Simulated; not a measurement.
**Li2Si2O5 (Ccc2): the host for defect calculations**

Aim: the runs on the perfect crystal Li2Si2O5 (Ccc2) that a defect calculation needs first.

Calculated with an electronic-structure code; plane-wave PAW DFT, PBEsol; single point of the host's primitive cell on a dense mesh, in the first sound run; inputs show where later runs differ.

### 1. The structure

The structure is orthorhombic, space group Ccc2 (No. 37). Conventional cell: a = 5.826 Å, b = 14.671 Å, c = 4.790 Å, α = 90.00°, β = 90.00°, γ = 90.00°. Nearest to Li lie 4 O at 1.93 to 2.04 Å. Si has 4 O at 1.59 to 1.66 Å nearest. Nearest to O lie 1 Si at 1.59 Å and 3 Li at 1.93 to 1.94 Å. O has 2 Si at 1.62 Å nearest. O has 2 Si at 1.66 Å and 1 Li at 2.04 Å nearest. Farther neighbours and most contacts between anions are not listed.

### 2. Primitive cell on a dense mesh

A dense mesh gives the host's converged energy, against which the supercell's sampling is tested.

The input, dense/input.yaml:

```yaml
crystal:
  lattice:
    - [2.9130292257, -7.3354851534, 0.0]
    - [2.9130292257, 7.3354851534, 0.0]
    - [0.0, 0.0, 4.7897075273]
  atoms:
    - { symbol: Li, position: [0.7904240901, 0.9053991025, 0.4036826019] }
    - { symbol: Li, position: [0.9053991025, 0.7904240901, 0.9036826019] }
    - { symbol: Li, position: [0.0946008975, 0.2095759099, 0.9036826019] }
    - { symbol: Li, position: [0.2095759099, 0.0946008975, 0.4036826019] }
    - { symbol: Si, position: [0.5081633274, 0.8036609935, 0.9064150424] }
    - { symbol: Si, position: [0.4918366726, 0.1963390065, 0.9064150424] }
    - { symbol: Si, position: [0.1963390065, 0.4918366726, 0.4064150424] }
    - { symbol: Si, position: [0.8036609935, 0.5081633274, 0.4064150424] }
    - { symbol: O, position: [0.0972429832, 0.2392626611, 0.5011121539] }
    - { symbol: O, position: [0.2392626611, 0.0972429832, 0.0011121539] }
    - { symbol: O, position: [0.0, 0.5, 0.4655477723] }
    - { symbol: O, position: [0.9027570168, 0.7607373389, 0.5011121539] }
    - { symbol: O, position: [0.5, 0.0, 0.9655477723] }
    - { symbol: O, position: [0.7320310463, 0.4577096403, 0.0696836557] }
    - { symbol: O, position: [0.4577096403, 0.7320310463, 0.5696836557] }
    - { symbol: O, position: [0.5422903597, 0.2679689537, 0.5696836557] }
    - { symbol: O, position: [0.2679689537, 0.5422903597, 0.0696836557] }
    - { symbol: O, position: [0.7607373389, 0.9027570168, 0.0011121539] }
basis:
  ecutwfc: 420
  xc_grid: 2
hamiltonian:
  xc: pbesol
kpoints:
  mp_grid: { grid: [5, 5, 6] }
scf:
  occupations: { method: fermi_dirac, width: 0.01 }
  max_iter: 80
```

Launch:

```bash
$ dft run input.yaml --threads 4 --pin off --max-ram 15073MiB --backend cpu --events-out ev --progress --plain --runs-dir out
```

Numbers of over 12 decimals in the logs are rounded to 6 here.

Log:

```text
Engine: dft, aarch64-unknown-linux-gnu
Pseudopotentials: kind: paw
Pseudopotential: Li, paw, valence charge 3, recommended cutoff 420 eV (normal), Li.paw
Pseudopotential: Si, paw, valence charge 4, recommended cutoff 420 eV (normal), Si.paw
Pseudopotential: O, paw, valence charge 6, recommended cutoff 420 eV (normal), O.paw
Functional definition: PBEsol
  exchange = pbesol_x
  correlation = pbesol_c
Crystal: 18 atoms, lattice volume = 204.698 Å³
Basis set: ecut = 420 eV, 4009 PW (Γ), exchange–correlation on 108×108×72 points (8 copies of the dense FFT grid, shifted against one another)
Bands: 62, of which v1, the nominal top of the filled ones, is band 44 counted from 1 (43 counted from 0)
Symmetry: 4 space group operations
Space group: Ccc2 (ITA 37), of the structure as read, at distance tolerance 5.9e-5 Å
k-points: 36 of 150 (time reversal used)
Non-local potential: Li, projectors of the file, l = 0: 3, l = 1: 2, l = 2: 1
Non-local potential: Si, projectors of the file, l = 0: 2, l = 1: 2, l = 2: 2
Non-local potential: O, projectors of the file, l = 0: 2, l = 1: 2, l = 2: 1
PAW form: soft (Blöchl's): semilocal exchange-correlation on the pseudo side does not see the compensation charge
PAW frozen core: Si, regenerated for the run's functional, and the local potential with it (the file was generated under x = pbe(κ = 0.804, μ = 0.219515), c = pbe(β = 0.066725))
PAW frozen core: O, regenerated for the run's functional, and the local potential with it (the file was generated under x = pbe(κ = 0.804, μ = 0.219515), c = pbe(β = 0.066725))
PAW one-centre angular grid: Li, 110 points (default); XC on 64 Gauss nodes
PAW one-centre angular grid: Si, 110 points (default); XC on 64 Gauss nodes
PAW one-centre angular grid: O, 110 points (default); XC on 64 Gauss nodes
Initial density: superposition of atomic densities (neutral atoms: chi_scale 0, normalization atom), corrected by the library's trained network
Initial wavefunctions: pseudopotential atomic-orbital guess
Functional: x = pbesol(κ = 0.804, μ = 0.123457), c = pbesol(β = 0.046)
SCF iter   1: F=—  HF=-8929.115733 eV  |F-HF|=—  |Δ(HF+E_count)|=         —  Δρ=1.18e-2  dr2=2.25e-1  ethr=1.77e-3  ⟨swp⟩=6.1  Hψ=10077  notcnv=0  defer=209
preconditioner: auto → Resta (q_TF=auto, 2.370 Å⁻¹)  ε∞=3.1  [insulator: Δε(μ)=5.084 eV  Ē_g=16.187 eV  σ=0.010 eV  W_gap=1.00  n_scr=44 (ndim 8)  ℏωp=23.2 eV  f_vac=0.113  D(μ)=0.00/eV (n_scr^D=0)  ε∞_Penn≈3.1]
SCF iter   2: F=—  HF=-8929.050674 eV  |F-HF|=—  |Δ(HF+E_count)|=   6.51e-2  Δρ=2.14e-3  dr2=4.21e-3  ethr=2.56e-4  ⟨swp⟩=2.1  Hψ=3696  notcnv=0  defer=441
SCF iter   3: F=—  HF=-8929.050332 eV  |F-HF|=—  |Δ(HF+E_count)|=   3.42e-4  Δρ=8.34e-4  dr2=1.05e-3  ethr=4.78e-6  ⟨swp⟩=2.0  Hψ=3221  notcnv=0  defer=117
automatic band count: iteration 3 solves 53 bands in place of 62: the levels show a gap, and the empty bands left out lie too high to hold charge; the band table lists the bands solved (type scf.n_extra_bands for more)
SCF iter   4: F=—  HF=-8929.050565 eV  |F-HF|=—  |Δ(HF+E_count)|=   2.33e-4  Δρ=4.92e-4  dr2=3.83e-4  ethr=1.19e-6  ⟨swp⟩=2.4  Hψ=3553  notcnv=0  defer=117
SCF iter   5: F=—  HF=-8929.050585 eV  |F-HF|=—  |Δ(HF+E_count)|=   1.92e-5  Δρ=8.90e-5  dr2=2.28e-5  ethr=4.35e-7  ⟨swp⟩=2.0  Hψ=2884  notcnv=0  defer=117
SCF iter   6: F=—  HF=-8929.050508 eV  |F-HF|=—  |Δ(HF+E_count)|=   7.68e-5  Δρ=2.20e-5  dr2=1.39e-6  ethr=2.59e-8  ⟨swp⟩=2.4  Hψ=2968  notcnv=0  defer=117
SCF iter   7: F=-8929.050510 eV  HF=-8929.050510 eV  |F-HF|=1.79e-7  |Δ(HF+E_count)|=   2.29e-6  Δρ=6.08e-6  dr2=1.00e-7  ethr=2.33e-10  ⟨swp⟩=3.0  Hψ=4666  notcnv=0
SCF 1 converged in 7 iterations: F = -8929.050510 eV  dr2 = 1.00e-7
  greatest PAW one-centre occupation: 1.000 electrons in one spin orbital (limit 2), on the Li atom at site 0 (counted from 0), in its partial waves of l = 0
SCF converged after 7 iterations
Free energy (F): -8929.050510 eV
Harris-Foulkes:  -8929.050510 eV  (|F-HF|=1.79e-7)
Internal energy: -8929.050510 eV  (E = F + TS)
E sigma→0 (E₀):  -8929.050510 eV
Fermi energy:    5.188589 eV
--- Per-component energies (eV) ---
  E_band       = -623.619580
  E_kinetic    = 2046.984434
  E_local      = -5193.083178  (includes V_loc(G=0)·N_el)
  E_nonlocal   = 449.114976
  E_hartree    = 1843.635652
  E_xc         = -999.638924
  E_vxc        = -1190.334301  (∫ρ·V_xc dr)
  E_paw        = -3606.164355  (= ΣΔE_a)
  E_vpaw       = -423.602075  (= ΣTr[D̂ρ^β])
  E_aug_tail   = 0.025566  (compensation charges beyond the density's cutoff)
  E_ewald      = -3470.403802
  E_core_change = 0.479122  (= ΣΔE_core)
  E_smearing   = -0.000000  (= −TS)
  E_closure    = -0.000000  (closes the sum)
  Σ components = -8929.050510   (vs F -8929.050510, Δ=0.00e0)
```

It took 8.8 s on 4 threads of Arm Neoverse V1, shared host; peak memory 0.73 GiB; 34 s of CPU time.

The column dr2 measures how far the density is from self-consistency, as an energy; F and HF (Harris–Foulkes) agree once it is small.

### 3. Self-consistent run

This step: plane-wave PAW DFT, PBEsol; single point of the defect-free supercell, a test of its k-points.

System of this step: Li2Si2O5 (Ccc2). The cell holds 216 atoms: 48 Li, 48 Si and 120 O. Cell: a = 11.652 Å, b = 14.671 Å, c = 14.369 Å, α = 90.0°, β = 90.0°, γ = 90.0°.

The input, pristine.sampling/input.yaml:

```yaml
crystal:
  lattice:
    - [-11.6521169028, 0.0, 0.0]
    - [0.0, 14.6709703069, 0.0]
    - [0.0, 0.0, -14.3691225819]
  atoms:
    - { symbol: Li, position: [0.0760442019, 0.0574875062, 0.198772466] }
    - { symbol: Li, position: [0.3260442018, 0.5574875062, 0.198772466] }
    - { symbol: Li, position: [0.0760442019, 0.9425124938, 0.0321057994] }
    - { symbol: Li, position: [0.3260442018, 0.4425124938, 0.0321057994] }
    - { symbol: Li, position: [0.1739557982, 0.5574875062, 0.0321057994] }
    - { symbol: Li, position: [0.4239557982, 0.0574875062, 0.0321057994] }
    - { symbol: Li, position: [0.1739557982, 0.4425124938, 0.198772466] }
    - { symbol: Li, position: [0.4239557982, 0.9425124938, 0.198772466] }
    - { symbol: Si, position: [0.1720439198, 0.1477488331, 0.0311949859] }
    - { symbol: Si, position: [0.4220439198, 0.6477488331, 0.0311949859] }
    - { symbol: Si, position: [0.0779560802, 0.3522511669, 0.0311949859] }
    - { symbol: Si, position: [0.3279560802, 0.8522511669, 0.0311949859] }
    - { symbol: Si, position: [0.0779560802, 0.6477488331, 0.1978616525] }
    - { symbol: Si, position: [0.3279560802, 0.1477488331, 0.1978616525] }
    - { symbol: Si, position: [0.1720439198, 0.8522511669, 0.1978616525] }
    - { symbol: Si, position: [0.4220439198, 0.3522511669, 0.1978616525] }
    - { symbol: O, position: [0.1658735889, 0.5710098389, 0.1662959487] }
    - { symbol: O, position: [0.4158735889, 0.0710098389, 0.1662959487] }
    - { symbol: O, position: [0.1658735889, 0.4289901611, 0.3329626154] }
    - { symbol: O, position: [0.4158735889, 0.9289901611, 0.3329626154] }
    - { symbol: O, position: [0.125, 0.75, 0.1781507426] }
    - { symbol: O, position: [0.375, 0.25, 0.1781507426] }
    - { symbol: O, position: [0.0841264111, 0.9289901611, 0.1662959487] }
    - { symbol: O, position: [0.3341264111, 0.4289901611, 0.1662959487] }
    - { symbol: O, position: [0.125, 0.25, 0.0114840759] }
    - { symbol: O, position: [0.375, 0.75, 0.0114840759] }
    - { symbol: O, position: [0.2025648284, 0.862839297, 0.3101054481] }
    - { symbol: O, position: [0.4525648284, 0.362839297, 0.3101054481] }
    - { symbol: O, position: [0.2025648284, 0.137160703, 0.1434387814] }
    - { symbol: O, position: [0.4525648284, 0.637160703, 0.1434387814] }
[... 180 atom lines left out ...]
    - { symbol: O, position: [0.5474351716, 0.362839297, 0.8101054481] }
    - { symbol: O, position: [0.7974351716, 0.862839297, 0.8101054481] }
    - { symbol: O, position: [0.5474351716, 0.637160703, 0.9767721148] }
    - { symbol: O, position: [0.7974351716, 0.137160703, 0.9767721148] }
    - { symbol: O, position: [0.5841264111, 0.0710098389, 0.999629282] }
    - { symbol: O, position: [0.8341264111, 0.5710098389, 0.999629282] }
basis:
  ecutwfc: 420
  xc_grid: 2
hamiltonian:
  xc: pbesol
kpoints:
  mp_grid: { grid: [1, 1, 1] }
scf:
  occupations: { method: fermi_dirac, width: 0.01 }
  max_iter: 80
```

Log:

```text
[...]
Crystal: 216 atoms, lattice volume = 2456.371 Å³
Basis set: ecut = 420 eV, 47987 PW (Γ), exchange–correlation on 160×200×200 points (8 copies of the dense FFT grid, shifted against one another)
Bands: 744, of which v1, the nominal top of the filled ones, is band 528 counted from 1 (527 counted from 0)
Symmetry: 48 space group operations
[...]
k-points: 1
[...]
SCF iter   1: F=—  HF=-107149.379128 eV  |F-HF|=—  |Δ(HF+E_count)|=         —  Δρ=1.18e-2  dr2=2.72e0  ethr=1.77e-3  ⟨swp⟩=5.0  Hψ=2990  notcnv=0  defer=199
[...]
SCF iter   7: F=-107148.591464 eV  HF=-107148.591463 eV  |F-HF|=9.95e-7  |Δ(HF+E_count)|=   2.68e-5  Δρ=5.25e-6  dr2=7.41e-7  ethr=9.47e-11  ⟨swp⟩=3.0  Hψ=1624  notcnv=0
SCF 1 converged in 7 iterations: F = -107148.591464 eV  dr2 = 7.41e-7
[...]
SCF converged after 7 iterations
Free energy (F): -107148.591464 eV
[...]
Internal energy: -107148.591464 eV  (E = F + TS)
E sigma→0 (E₀):  -107148.591464 eV
Fermi energy:    5.184981 eV
[...]
```

Run time: 46 s. Hardware: 4 threads; peak memory 4 GiB.

Numbers from this step:

```
energy over dense mesh : 6.79e-5 eV/atom
```

(Continued in part 2 of 3.)

[Logs are printed without paths, hosts, clocks, repeated set-up lines and the standing remarks that a program may print on its own settings, such as how far it seeks lower states.]

[Hosts, paths, dates, database ids (printed as entryN), source tags and the programs' standing remarks are cut or masked in the printed files.]

[Runs of the host that timed out are not shown.]

[For some hosts the program warned that the k-mesh of the response run may be too coarse for force constants and the static dielectric constant; such warnings are not always shown.]
